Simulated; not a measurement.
# Monolayer ZrSiTe: surface electronic structure, part 4 of 4

How far below the vacuum do the levels of monolayer ZrSiTe lie, and where along the normal do they sit? Spin–orbit coupling is left out of the bands unless a step names it.

DFT, LDA, plane-wave PAW, default files, scalar-relativistic.

So far, work function, upper face (eV): step 3 (relaxing the atoms) 4.91; step 4 (bands by layer) 4.79. Also gap on the k-mesh (eV): step 2 (the crystal that the slab is cut from) 0.149.

## (6) Density and potential on the grid

System of this step: ZrSiTe. The cell holds 6 atoms: 2 Te, 2 Zr and 2 Si. Its edges and angles: a = 3.690 Å, b = 3.690 Å, c = 21.883 Å, α = 90.0°, β = 90.0°, γ = 90.0°. It derives from ZrSiTe. How the cell was made: sheets cut from a layered crystal; 1 sheet. Regions: L1, 1 atom (1 Te); L2, 1 atom (1 Zr); L3, 2 atoms (2 Si); rest, 2 atoms (1 Zr and 1 Te). Vacuum lies along c.

The density, the localisation function and the potential are written on the grid, to look at the bonding.

The input, input.yaml:

```yaml
crystal:
  lattice:
    - [3.69, 0.0, 0.0]
    - [0.0, 3.69, 0.0]
    - [0.0, 0.0, 21.8832]
  atoms:
    - { symbol: Te, position: [0.5, 0.0, 0.6524555313] }
    - { symbol: Zr, position: [0.0, 0.5, 0.5946922614] }
    - { symbol: Si, position: [0.5, 0.5, 0.5] }
    - { symbol: Si, position: [0.0, 0.0, 0.5] }
    - { symbol: Zr, position: [0.5, 0.0, 0.4053077386] }
    - { symbol: Te, position: [0.0, 0.5, 0.3475444687] }
kpoints:
  mp_grid: { grid: [8, 8, 1] }
scf:
  occupations: { method: fermi_dirac, width: 0.02 }
  n_extra_bands: 8
hamiltonian:
  xc: lda
  pseudopotentials: { kind: paw }
output:
  forces: true
  write_density: true
  write_potential: true
  elf: true
  volumetric_format: npy
```

Run with:

```console
$ dft run input.yaml --threads 2 --pin off --max-ram 6144MiB --backend cpu --events-out ev --progress --plain --runs-dir out
```

Numbers of over 12 decimals in the logs are rounded to 6 here.

The program printed:

```text
[...]
Crystal: 6 atoms, lattice volume = 297.964 Å³
Basis set: ecut = 420 eV, 5825 PW (Γ)
Bands: 40, of which v1, the nominal top of the filled ones, is band 32 counted from 1 (31 counted from 0)
Symmetry: 16 space group operations
[...]
k-points: 15 of 64
[...]
SCF iter   1: F=—  HF=-23031.535967 eV  |F-HF|=—  |Δ(HF+E_count)|=         —  Δρ=4.10e-3  dr2=6.99e-2  ethr=1.77e-3  ⟨swp⟩=8.7  Hψ=2937  notcnv=0
[...]
SCF iter   7: F=-23031.531744 eV  HF=-23031.531744 eV  |F-HF|=8.11e-9  |Δ(HF+E_count)|=   1.15e-7  Δρ=2.55e-6  dr2=2.78e-8  ethr=1.56e-10  ⟨swp⟩=18.3  Hψ=4955  notcnv=0
SCF 1 converged in 7 iterations: F = -23031.531744 eV  dr2 = 2.78e-8
[...]
SCF converged after 7 iterations
Free energy (F): -23031.531744 eV
[...]
Internal energy: -23031.526686 eV  (E = F + TS)
E sigma→0 (E₀):  -23031.529215 eV
Entropy (-TS):   -0.005058 eV (-0.843 meV/atom)
Fermi energy:    2.500160 eV
[...]
--- Forces (eV/Å), atoms counted from 1 ---
  atom   1  Te     0.00000000    -0.00000000     0.13794194
  atom   2  Zr     0.00000000     0.00000000     0.17318148
  atom   3  Si     0.00000000     0.00000000     0.00000000
  atom   4  Si    -0.00000000     0.00000000    -0.00000000
  atom   5  Zr     0.00000000     0.00000000    -0.17318148
  atom   6  Te     0.00000000    -0.00000000    -0.13794194
  max |Σ_I F_I| component: 1.19e-27 eV/Å
--- Band table (eV; the first three rows and the last of 15) ---
  k-point 0: bands = [... 28 lower, 1.1922, 1.1922, 1.5440, 1.5440, 3.5241, 3.6928, 4.2420, 4.3797, ... 4 higher]
  k-point 1: bands = [... 28 lower, 1.1324, 1.1694, 1.3694, 1.6858, 3.6907, 3.7942, 3.8227, 4.3471, ... 4 higher]
  k-point 2: bands = [... 28 lower, 0.9334, 1.0241, 1.2019, 1.9279, 3.1133, 3.3364, 4.3240, 4.6750, ... 4 higher]
  k-point 14: bands = [... 28 lower, 0.2783, 0.2783, 0.8180, 0.8180, 3.9639, 3.9639, 5.6616, 5.6616, ... 4 higher]
```

The job ended after 7.3 s (2 threads of Arm Neoverse V1, shared host; peak memory 0.59 GiB).

This step gave:

```yaml
free_energy: -23031.5317 eV
energy_at_zero_smearing: -23031.5292 eV
smearing_term_ts: 0.005058 eV
symmetry_operations: 16
```

Electrostatic potential energy in the ca plane at fractional y = 0.000, with atoms of Te and Si and Zr within 0.2 Å of it. With pseudopotentials it is smooth inside the atoms' cores, unlike the true potential.

Ten even steps from '0' (-53 eV) to '9' (7 eV), each cell a mean:
```
99999999999999999999998400169999999999999999
99999999999999999888888743589999888899999999
99999999999999998754578888899998766679999999
99999999999999998510047999999997699868999999
99999999999999997300027999999997799968999999
99999999999999997400037999999997799968999999
99999999999999998631268888999998677668999999
99999999999999999876788866789999876789999999
99999999999999999988998510379999999999999999
99999999999999999999998300168999999999999999
```
Columns run along c (16.0 Å, from fractional 0.09 to 0.82 of the cell; values clipped at the 3rd and 97th percentile), rows up along a (3.7 Å). Atoms in or near the plane, at fractional coordinates: Te at (0.65, 0.50), Si at (0.50, 0.00), Zr at (0.41, 0.50).

ELF in the ca plane at fractional y = 0.000, with atoms of Te and Si and Zr within 0.2 Å of it. It is the smooth field of the valence electrons, not physical close to the nuclei.

Ten even steps from '0' (0.00) to '9' (0.86), each cell a mean:
```
00001222224897435996334443210000000000000000
00001111112488656764357666764210000000000000
00001113675347765432476556788631000000000000
00000027879524432112564213689853100000000000
00000038627722221002553001589863100000000000
00000038758622321002553001589863100000000000
00000015888435653212565435788742000000000000
00001111333368766643467666776420000000000000
00001121112698536885345655432100000000000000
00001222225997445996323322100000000000000000
```
Columns run along c (16.0 Å, from fractional 0.26 to 0.99 of the cell), rows up along a (3.7 Å). Atoms in or near the plane, at fractional coordinates: Te at (0.65, 0.50), Si at (0.50, 0.00), Zr at (0.41, 0.50).

Valence density in the ca plane at fractional y = 0.000, with atoms of Te and Si and Zr within 0.2 Å of it. It is the smooth field of the valence electrons, not physical close to the nuclei.

Ten steps, logarithmic in the rise over the least value, from '0' (0 e/Å³) to '9' (15 e/Å³), each cell a mean:
```
00000000000000011111122221222111111100000000
00000000000000011122222222221111222211000000
00000000000000001245432222211112344421000000
00000000000000001467652211110112578742100000
00000000000000002576753111100113699852100000
00000000000000002567753111100113589842100000
00000000000000001356542222111112466532100000
00000000000000001123322222211112233321000000
00000000000000011111122222222111122110000000
00000000000000011111122210222111111100000000
```
Columns run along c (16.0 Å, from fractional 0.09 to 0.82 of the cell), rows up along a (3.7 Å). Atoms in or near the plane, at fractional coordinates: Te at (0.65, 0.50), Si at (0.50, 0.00), Zr at (0.41, 0.50).

## (7) Summary of results

```
work function : 4.79 eV
```

The Fermi level of monolayer ZrSiTe lies 4.79 eV below the vacuum. At 21.2 eV the valence spectrum has its highest listed peaks within 10.8 eV at 1.4 eV (Zr 4d), 3.4 eV (Zr 4d) and 4.5 eV (Zr 4d). At 1486.7 eV the valence spectrum has its highest listed peaks within 13 eV at 1.4 eV (mixed, Zr 4d leading), 2.0 eV (Te 5p), 2.9 eV (Te 5p), 3.4 eV (Te 5p) and 11.1 eV (Te 5s), and the deeper Zr 4p line at 27.0 eV is higher still (without the spin–orbit splitting that a measurement shows). The shell named is the one with most of the intensity, cross sections included, not always the one with most states there. In the main run, from 1486.7 eV towards hard X-rays the Te 5s share grows by 11 points, as its cross section falls more slowly with photon energy than those of the shells it gains on. The in-plane lattice is the parent's, not this functional's own. Small or evenly spaced maxima in the DOS and spectra can be ripples of the k-mesh. Spin–orbit coupling is left out, which matters for the heavy atoms here.

[Logs are printed without paths, hosts, clocks, repeated set-up lines and the standing remarks that a program may print on its own settings, such as how far it seeks lower states.]

[Hosts, paths, dates, database ids (printed as entryN), source tags and the programs' standing remarks are cut or masked in the printed files.]

[Maps of the electrostatic potential energy from the program leave out the sawtooth potential of an applied field or a dipole correction, so their vacuum need not be flat; work functions include it.]
